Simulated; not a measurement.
# Collinear magnetic orders of GdAl2Ge2

Wanted: the moments of GdAl2Ge2 and the energy of each order that was tried.

Program: an electronic-structure code. Level of theory: PBEsol with U = 6 eV on Gd f; plane-wave spin-polarised DFT, collinear, default PAW files, self-consistent single point. Results are calculated unless marked as measured.

## (1) Starting point

Symmetry: C2/m, No. 12, monoclinic system. Conventional cell: a = 7.293 Å, b = 4.268 Å, c = 6.736 Å, α = 90.00°, β = 90.22°, γ = 90.00°. Nearest to Gd lie 6 Ge at 3.01 to 3.02 Å. Nearest to Al lie 4 Ge at 2.53 to 2.56 Å. Nearest to Ge lie 4 Al at 2.53 to 2.56 Å and 3 Gd at 3.01 to 3.02 Å. Farther neighbours are not listed.

## (2) Order 1, typed as ferro +

A self-consistent run from these starting moments shows which magnetic state they lead to.

All moments start parallel, the simplest order.

The input, input.yaml:

```yaml
crystal:
  lattice:
    - [3.6466220802, -2.1341314476, 0.0]
    - [3.6466220802, 2.1341314476, 0.0]
    - [-0.0260516523, 0.0, 6.7363629076]
  atoms:
    - { symbol: Gd, position: [0.0, 0.0, 0.5], spin: 7.0 }
    - { symbol: Al, position: [0.33201399, 0.33201399, 0.85824804] }
    - { symbol: Al, position: [0.66798601, 0.66798601, 0.14175196] }
    - { symbol: Ge, position: [0.33265577, 0.33265577, 0.23800659] }
    - { symbol: Ge, position: [0.66734423, 0.66734423, 0.76199341] }
magnetization:
  spin_polarized: true
kpoints:
  mp_grid: { grid: [12, 12, 6] }
hamiltonian:
  xc: pbesol
  hubbard:
    sites: [{ species: Gd, l: f, u_eff: 6.0 }]
    projectors: ortho-atomic
scf:
  occupations: { method: fermi_dirac, width: 0.1 }
  lower_state_search: "off"
checkpoint:
  write: ground.run
  compress: false
  write_wavefunctions: false
  write_every: 100000
```

Command:

```console
> dft run input.yaml --threads 4 --pin off --max-ram 8192MiB --backend cpu --events-out ev --progress --plain --runs-dir out
```

Then come: run 2 (antiferro q=(1/2,1/2,0) +−); start 3: antiferro q=(0,1/2,0) +−; ranking; do the couplings give these energies?. Settings of the main run: cutoff 420 eV, 12×12×6 k-mesh, Fermi-Dirac occupations, smearing width 0.1 eV, search for lower states off, start orbitals atoms, PAW set soft 2.

In doubt: couplings from runs with rigid moments are approximate, which bears on exchange couplings and what follows from them.

What does the calculation give for the largest site moment in that state and net moment a cell in that state?

The site moments add up to 7.05 μB, near the cell's 7.19 μB; the rest lies between the atoms. Of the runs that finished, the ferromagnetic state from the start «ferro +» lies lowest, with moments up to 7.10 μB, 0.79 meV a magnetic atom below the next, an antiferromagnetic state. The two lowest states lie so close that the mesh, the functional or spin–orbit coupling could swap them.

- lowest state found: ferromagnetic (started as ferro +)
- largest site moment in that state: 7.10 μB
- net moment a cell in that state: 7.19 μB
- next state: antiferromagnetic, 0.793 meV a magnetic atom higher

The moments on Gd change by no more than 1 % between the orders, so they keep their size. A coupling run on the lowest state with moments reads a negative rotation (-1.2 meV a cell at q = (0.25, 0.25, 0.00) of its cell, a point of a coarse mesh), so another order, collinear or not, may lie lower; for orders in the ranking the self-consistent energies outweigh this reading. The couplings rank the orders as the self-consistent runs do; the largest miss is 0.141 meV, on an order at 1.49 meV. These are free energies at a smearing of 0.1 eV; extrapolated to zero width the step to the next state is 1.12 meV a magnetic atom.

Wall times in the study that this comes from, which may hold more runs than are used here (PBEsol+U, spin-polarised, GdAl2Ge2, cutoff 420 eV), all on 4 threads of Arm Neoverse V2, shared host:

| run | atoms | k-mesh | wall time |
| --- | --- | --- | --- |
| SCF | 5 | 12×12×6 | 39 s |
| SCF | 10 | 6×12×6 | 52 s |
| SCF | 10 | 12×6×6 | 83 s |
| SCF, exchange couplings and bands, from a saved state | 5 | 12×12×6 | 1.8 min |

Each time is that of one step. Some steps read the files of earlier runs, which need not all be listed here.

[Logs and program files are shortened in this print: banners, set-up blocks, solver, clock and traceback lines can be left out without a mark of their own.]

[Logs are printed without paths, hosts, clocks, repeated set-up lines and the standing remarks that a program may print on its own settings, such as how far it seeks lower states.]

[Hosts, paths, dates, database ids (printed as entryN), source tags and the programs' standing remarks are cut or masked in the printed files.]

[Where a cell is said to come from a database of computed structures, the database is the Materials Project.]
